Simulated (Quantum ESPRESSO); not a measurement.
# Grüneisen parameters and expansion of NaCl (Fm-3m)

Aim: how the vibrations of NaCl shift with volume, and the expansion that follows.

Measurements to reproduce:
- volume expansion coefficient 121.2 1e-6/K near room temperature (given in “Descriptors for thermal expansion in solids”, 2017, arXiv:1701.03966)
- volume expansion coefficient 119.1 1e-6/K and heat capacity C_P per formula unit 50.54 J/mol/K near room temperature (given in “High-Throughput Prediction of Finite-Temperature Properties using the Quasi-Harmonic Approximation”, 2016, arXiv:1603.06924)

Main program and level: Quantum ESPRESSO 7.5; DFT PBEsol, scalar-relativistic, plane waves, GBRV ultrasoft pseudopotentials.

The database entry behind the starting cell differs from later determinations by our own check (an axis about 0.4 % short against later determinations), so it need not match the best structure at ambient conditions.

## 1. Set-up

The structure is cubic, space group Fm-3m (No. 225). The conventional cell has a = 5.620 Å, b = 5.620 Å, c = 5.620 Å, α = 90.00°, β = 90.00°, γ = 90.00°. Nearest to Na lie 6 Cl at 2.81 Å. Nearest to Cl lie 6 Na at 2.81 Å. Farther neighbours and most contacts between anions are not listed.

## 2. A first coarse run

A cheap single point shows whether the cell is a metal or an insulator and how far it is from rest; that sets the k-mesh and the occupations of what follows.

Contents of probe.in:

```
 &control
    calculation='scf',
    prefix='x',
    outdir='./tmp',
    pseudo_dir='./pseudo',
    tprnfor=.true.,
    tstress=.true.,
    verbosity='high',
 /
 &system
    ibrav=0,
    nat=2,
    ntyp=2,
    ecutwfc=34.0,
    ecutrho=204.0,
    occupations='smearing',
    smearing='gaussian',
    degauss=0.01,
 /
 &electrons
    conv_thr=1.0d-07,
    mixing_beta=0.7,
    electron_maxstep=100,
 /
ATOMIC_SPECIES
 Na     22.9898  Na.upf
 Cl     35.4500  Cl.upf
CELL_PARAMETERS angstrom
     0.000000000    2.810000000    2.810000000
     2.810000000    0.000000000    2.810000000
     2.810000000    2.810000000    0.000000000
ATOMIC_POSITIONS crystal
 Na     0.000000000   0.000000000   0.000000000
 Cl     0.500000000   0.500000000   0.500000000
K_POINTS automatic
 6 6 6 0 0 0
```

Started as:

```sh
OMP_NUM_THREADS=1 mpirun -n 8 pw.x -nk 8 -in probe.in > probe.out
```

Log:

```text
Program PWSCF v.7.5

     This program is part of the open-source Quantum ESPRESSO suite
     for quantum simulation of materials; please cite
         "P. Giannozzi et al., J. Phys.:Condens. Matter 21 395502 (2009);
         "P. Giannozzi et al., J. Phys.:Condens. Matter 29 465901 (2017);
         "P. Giannozzi et al., J. Chem. Phys. 152 154105 (2020);
     in publications or presentations arising from this work. More details at

     Message from routine setup:
     using ibrav=0 with symmetry is DISCOURAGED, use correct ibrav instead

     G-vector sticks info
     --------------------
     sticks:   dense  smooth     PW     G-vecs:    dense   smooth      PW
     Sum         793     517    163                14649     7991    1459

     Using Slab Decomposition

     bravais-lattice index     =            0
     lattice parameter (alat)  =       7.5097  a.u.
     unit-cell volume          =     299.4646 (a.u.)^3
     number of atoms/cell      =            2
     number of atomic types    =            2
     number of electrons       =        16.00
     number of Kohn-Sham states=           12
     kinetic-energy cutoff     =      34.0000  Ry
     charge density cutoff     =     204.0000  Ry
     scf convergence threshold =      1.0E-07
     mixing beta               =       0.7000
     number of iterations used =            8  plain     mixing
     Exchange-correlation= SLA  PW   PSX  PSC
                           (   1   4  10   8   0   0   0)

     celldm(1)=   7.509658  celldm(2)=   0.000000  celldm(3)=   0.000000
     celldm(4)=   0.000000  celldm(5)=   0.000000  celldm(6)=   0.000000

     crystal axes: (cart. coord. in units of alat)
               a(1) = (   0.000000   0.707107   0.707107 )
               a(2) = (   0.707107   0.000000   0.707107 )
               a(3) = (   0.707107   0.707107   0.000000 )

     reciprocal axes: (cart. coord. in units 2 pi/alat)
               b(1) = ( -0.707107  0.707107  0.707107 )
               b(2) = (  0.707107 -0.707107  0.707107 )
               b(3) = (  0.707107  0.707107 -0.707107 )

     PseudoPot. # 1 for Na read from file:
     ./pseudo/Na.upf
     Pseudo is Ultrasoft, Zval =  9.0
     Using radial grid of  819 points,  5 beta functions with:
                l(1) =   0
                l(2) =   0
                l(3) =   1
                l(4) =   1
                l(5) =   2
     Q(r) pseudized with  8 coefficients,  rinner =    1.250   1.250   1.250
                                                       1.250   1.250

     PseudoPot. # 2 for Cl read from file:
     ./pseudo/Cl.upf
     Pseudo is Ultrasoft + core correction, Zval =  7.0
     Using radial grid of  909 points,  6 beta functions with:
                l(1) =   0
                l(2) =   0
                l(3) =   1
                l(4) =   1
                l(5) =   2
                l(6) =   2
     Q(r) pseudized with  8 coefficients,  rinner =    1.300   1.300   1.300
                                                       1.300   1.300

     atomic species   valence    mass     pseudopotential
     Na                9.00    22.98980     Na( 1.00)
     Cl                7.00    35.45000     Cl( 1.00)

     48 Sym. Ops., with inversion, found

                                    s                        frac. trans.

      isym =  1     identity

 cryst.   s( 1) = (     1          0          0      )
                  (     0          1          0      )
                  (     0          0          1      )

 cart.    s( 1) = (  1.0000000 -0.0000000  0.0000000 )
                  ( -0.0000000  1.0000000  0.0000000 )
                  ( -0.0000000  0.0000000  1.0000000 )

      isym =  2     180 deg rotation - cart. axis [0,0,1]

 cryst.   s( 2) = (     0          1         -1      )
                  (     1          0         -1      )
                  (     0          0         -1      )

 cart.    s( 2) = ( -1.0000000  0.0000000  0.0000000 )
                  (  0.0000000 -1.0000000  0.0000000 )
                  (  0.0000000 -0.0000000  1.0000000 )

      isym =  3     180 deg rotation - cart. axis [0,1,0]

 cryst.   s( 3) = (     0         -1          1      )
                  (     0         -1          0      )
                  (     1         -1          0      )

 cart.    s( 3) = ( -1.0000000 -0.0000000 -0.0000000 )
                  (  0.0000000  1.0000000 -0.0000000 )
                  (  0.0000000  0.0000000 -1.0000000 )

      isym =  4     180 deg rotation - cart. axis [1,0,0]

 cryst.   s( 4) = (    -1          0          0      )
                  (    -1          0          1      )
                  (    -1          1          0      )

 cart.    s( 4) = (  1.0000000  0.0000000 -0.0000000 )
                  ( -0.0000000 -1.0000000 -0.0000000 )
                  ( -0.0000000 -0.0000000 -1.0000000 )

      isym =  5     180 deg rotation - cart. axis [1,1,0]

 cryst.   s( 5) = (    -1          0          1      )
[...]
cart.    s( 5) = ( -0.0000000  1.0000000 -0.0000000 )
[...]
isym =  6     180 deg rotation - cart. axis [1,-1,0]

 cryst.   s( 6) = (     0         -1          0      )
[...]
cart.    s( 6) = (  0.0000000 -1.0000000 -0.0000000 )
[...]
isym =  7      90 deg rotation - cart. axis [0,0,-1]

 cryst.   s( 7) = (     0          1          0      )
[...]
cart.    s( 7) = (  0.0000000  1.0000000  0.0000000 )
[...]
isym =  8      90 deg rotation - cart. axis [0,0,1]

 cryst.   s( 8) = (     1          0         -1      )
[...]
cart.    s( 8) = ( -0.0000000 -1.0000000  0.0000000 )
[...]
isym =  9     180 deg rotation - cart. axis [1,0,1]

 cryst.   s( 9) = (    -1          1          0      )
[...]
cart.    s( 9) = (  0.0000000  0.0000000  1.0000000 )
[...]
isym = 10     180 deg rotation - cart. axis [-1,0,1]

 cryst.   s(10) = (     0          0         -1      )
[...]
cart.    s(10) = ( -0.0000000  0.0000000 -1.0000000 )
[...]
isym = 11      90 deg rotation - cart. axis [0,1,0]

 cryst.   s(11) = (     0          0          1      )
[...]
cart.    s(11) = ( -0.0000000 -0.0000000  1.0000000 )
[...]
isym = 12      90 deg rotation - cart. axis [0,-1,0]

 cryst.   s(12) = (     1         -1          0      )
[...]
cart.    s(12) = (  0.0000000 -0.0000000 -1.0000000 )
[...]
1.0000   1.0000   1.0000   1.0000   1.0000   1.0000   1.0000   1.0000
     0.0000   0.0000   0.0000   0.0000

          k = 0.2357 0.0000-0.0000 (   994 PWs)   bands (ev):

   -47.5742 -19.6627 -19.6575 -19.6575 -11.5373   0.3703   0.8497   0.8497
     7.0984  10.6881  12.5812  12.5813

     occupation numbers
     1.0000   1.0000   1.0000   1.0000   1.0000   1.0000   1.0000   1.0000
     0.0000   0.0000   0.0000   0.0000

          k = 0.3536 0.1179-0.1179 (  1003 PWs)   bands (ev):

   -47.5738 -19.6739 -19.6592 -19.6589 -11.3990  -0.3083   0.6618   0.7034
     8.2253  10.2243  11.5248  12.7870

     occupation numbers
     1.0000   1.0000   1.0000   1.0000   1.0000   1.0000   1.0000   1.0000
     0.0000   0.0000   0.0000   0.0000

          k =-0.2357-0.4714 0.4714 (  1008 PWs)   bands (ev):

   -47.5736 -19.6828 -19.6613 -19.6593 -11.2808  -0.7784   0.4297   0.6525
     8.7350  10.7875  11.2472  12.4050

     occupation numbers
     1.0000   1.0000   1.0000   1.0000   1.0000   1.0000   1.0000   1.0000
     0.0000   0.0000   0.0000   0.0000

          k =-0.1179-0.3536 0.3536 (  1002 PWs)   bands (ev):

   -47.5736 -19.6809 -19.6624 -19.6573 -11.3073  -0.6640   0.3793   0.7424
     8.7491  10.9007  11.1075  12.3579

     occupation numbers
     1.0000   1.0000   1.0000   1.0000   1.0000   1.0000   1.0000   1.0000
     0.0000   0.0000   0.0000   0.0000

          k = 0.0000-0.2357 0.2357 (   991 PWs)   bands (ev):

[...]
occupation numbers
[...]
k = 0.4714 0.0000-0.0000 (  1018 PWs)   bands (ev):

[...]
occupation numbers
[...]
k =-0.1179-0.5893 0.5893 (  1004 PWs)   bands (ev):

[...]
occupation numbers
[...]
k =-0.0000-0.4714 0.4714 (   991 PWs)   bands (ev):

[...]
occupation numbers
[...]
k =-0.7071 0.0000 0.0000 (   998 PWs)   bands (ev):

   -47.5733 -19.6770 -19.6640 -19.6640 -11.2431  -0.7124   0.4003   0.4003
     8.4628   8.8702  12.2267  15.7388

     occupation numbers
     1.0000   1.0000   1.0000   1.0000   1.0000   1.0000   1.0000   1.0000
     0.0000   0.0000   0.0000   0.0000

          k =-0.2357-0.4714 0.7071 (  1013 PWs)   bands (ev):

   -47.5736 -19.6768 -19.6651 -19.6602 -11.2953  -0.4997   0.2430   0.5782
     9.2940  10.0138  10.7113  13.1767

     occupation numbers
     1.0000   1.0000   1.0000   1.0000   1.0000   1.0000   1.0000   1.0000
     0.0000   0.0000   0.0000   0.0000

          k =-0.1179-0.3536 0.5893 (  1008 PWs)   bands (ev):

   -47.5734 -19.6768 -19.6674 -19.6622 -11.2423  -0.5110  -0.0073   0.4656
     9.7653  10.0961  10.8369  12.7437

     occupation numbers
     1.0000   1.0000   1.0000   1.0000   1.0000   1.0000   1.0000   1.0000
     0.0000   0.0000   0.0000   0.0000

          k =-0.7071 0.2357 0.0000 (  1008 PWs)   bands (ev):

   -47.5733 -19.6740 -19.6675 -19.6658 -11.2297  -0.4781   0.0696   0.2763
     9.3267   9.7154  11.3794  12.9664

     occupation numbers
     1.0000   1.0000   1.0000   1.0000   1.0000   1.0000   1.0000   1.0000
     0.0000   0.0000   0.0000   0.0000

     the Fermi energy is     4.7179 ev

!    total energy              =    -128.63178342 Ry
     estimated scf accuracy    <          2.8E-10 Ry
     smearing contrib. (-TS)   =      -0.00000000 Ry
     internal energy E=F+TS    =    -128.63178342 Ry

     The total energy is F=E-TS. E is the sum of the following terms:
     one-electron contribution =     -81.19686536 Ry
     hartree contribution      =      45.16459218 Ry
     xc contribution           =     -23.54862477 Ry
     ewald contribution        =     -69.05088548 Ry

     convergence has been achieved in   7 iterations

     negative rho (up, down):  1.441E-02 0.000E+00

     Forces acting on atoms (cartesian axes, Ry/au):

     atom    1 type  1   force =    -0.00000000   -0.00000000    0.00000000
     atom    2 type  2   force =    -0.00000000    0.00000000   -0.00000000
     The non-local contrib.  to forces
     atom    1 type  1   force =     0.00000000    0.00000000    0.00000000
     atom    2 type  2   force =    -0.00000000    0.00000000    0.00000000
     The ionic contribution  to forces
     atom    1 type  1   force =    -0.00000000   -0.00000000   -0.00000000
     atom    2 type  2   force =    -0.00000000    0.00000000   -0.00000000
     The local contribution  to forces
     atom    1 type  1   force =    -0.00000000   -0.00000000    0.00000000
     atom    2 type  2   force =    -0.00000000    0.00000000    0.00000000
     The core correction contribution to forces
     atom    1 type  1   force =     0.00000000    0.00000000    0.00000000
     atom    2 type  2   force =    -0.00000000    0.00000000   -0.00000000
     The Hubbard contrib.    to forces
     atom    1 type  1   force =     0.00000000    0.00000000    0.00000000
     atom    2 type  2   force =     0.00000000    0.00000000    0.00000000
     The SCF correction term to forces
     atom    1 type  1   force =    -0.00000000   -0.00000000    0.00000000
     atom    2 type  2   force =    -0.00000000   -0.00000000   -0.00000000

     Total force =     0.000000     Total SCF correction =     0.000000

     Computing stress (Cartesian axis) and pressure

     negative rho (up, down):  1.441E-02 0.000E+00
          total   stress  (Ry/bohr**3)                   (kbar)     P=       -7.54
  -0.00005124  -0.00000000  -0.00000000           -7.54       -0.00       -0.00
  -0.00000000  -0.00005124   0.00000000           -0.00       -7.54        0.00
  -0.00000000   0.00000000  -0.00005124           -0.00        0.00       -7.54

     kinetic stress (kbar)   9301.75      0.00      0.00
                                0.00   9301.75      0.00
                                0.00      0.00   9301.75

     local   stress (kbar)  14292.74      0.00     -0.00
                                0.00  14292.74     -0.00
                               -0.00     -0.00  14292.74

     nonloc. stress (kbar) -16349.64     -0.00     -0.00
                               -0.00 -16349.64     -0.00
                               -0.00     -0.00 -16349.64

     hartree stress (kbar)   7395.35      0.00      0.00
                                0.00   7395.35      0.00
                                0.00      0.00   7395.35

     exc-cor stress (kbar)  -1491.42      0.00     -0.00
                                0.00  -1491.42     -0.00
                               -0.00     -0.00  -1491.42

     corecor stress (kbar)  -1849.77     -0.00     -0.00
                               -0.00  -1849.77     -0.00
                               -0.00     -0.00  -1849.77

     ewald   stress (kbar) -11306.55      0.00      0.00
                                0.00 -11306.55      0.00
                                0.00      0.00 -11306.55

     hubbard stress (kbar)      0.00      0.00      0.00
                                0.00      0.00      0.00
                                0.00      0.00      0.00

     DFT-D   stress (kbar)      0.00      0.00      0.00
[...]
XDM     stress (kbar)      0.00      0.00      0.00
[...]
dft-nl  stress (kbar)      0.00      0.00      0.00
                                0.00      0.00      0.00
                                0.00      0.00      0.00

     TS-vdW  stress (kbar)      0.00      0.00      0.00
                                0.00      0.00      0.00
                                0.00      0.00      0.00

     MDB     stress (kbar)      0.00      0.00      0.00
                                0.00      0.00      0.00
                                0.00      0.00      0.00

     3D-RISM stress (kbar)      0.00      0.00      0.00
                                0.00      0.00      0.00
                                0.00      0.00      0.00

     Writing all to output data dir ./tmp/x.save/ :
     XML data file, charge density, pseudopotentials, collected wavefunctions

   JOB DONE.
```

Elapsed: 1.9 s, on 8 MPI ranks of Intel Xeon 6975P-C (Granite Rapids), shared host.

This step gave:

- volume per atom: 22.19 Å³
- pressure: -0.754 GPa
- gap on the k-mesh: 4.972 eV

The start is under -0.75 GPa at this level and looks like an insulator or semiconductor on this mesh.

(Continued in part 2 of 8.)

[Logs are printed without paths, hosts, clocks, repeated set-up lines and the standing remarks that a program may print on its own settings, such as how far it seeks lower states.]

[Hosts, paths, dates, database ids (printed as entryN), source tags and the programs' standing remarks are cut or masked in the printed files.]

[A step with changed settings may run another functional than the one named; its input shows which.]

[Of the runs on displaced cells, only some may be shown.]
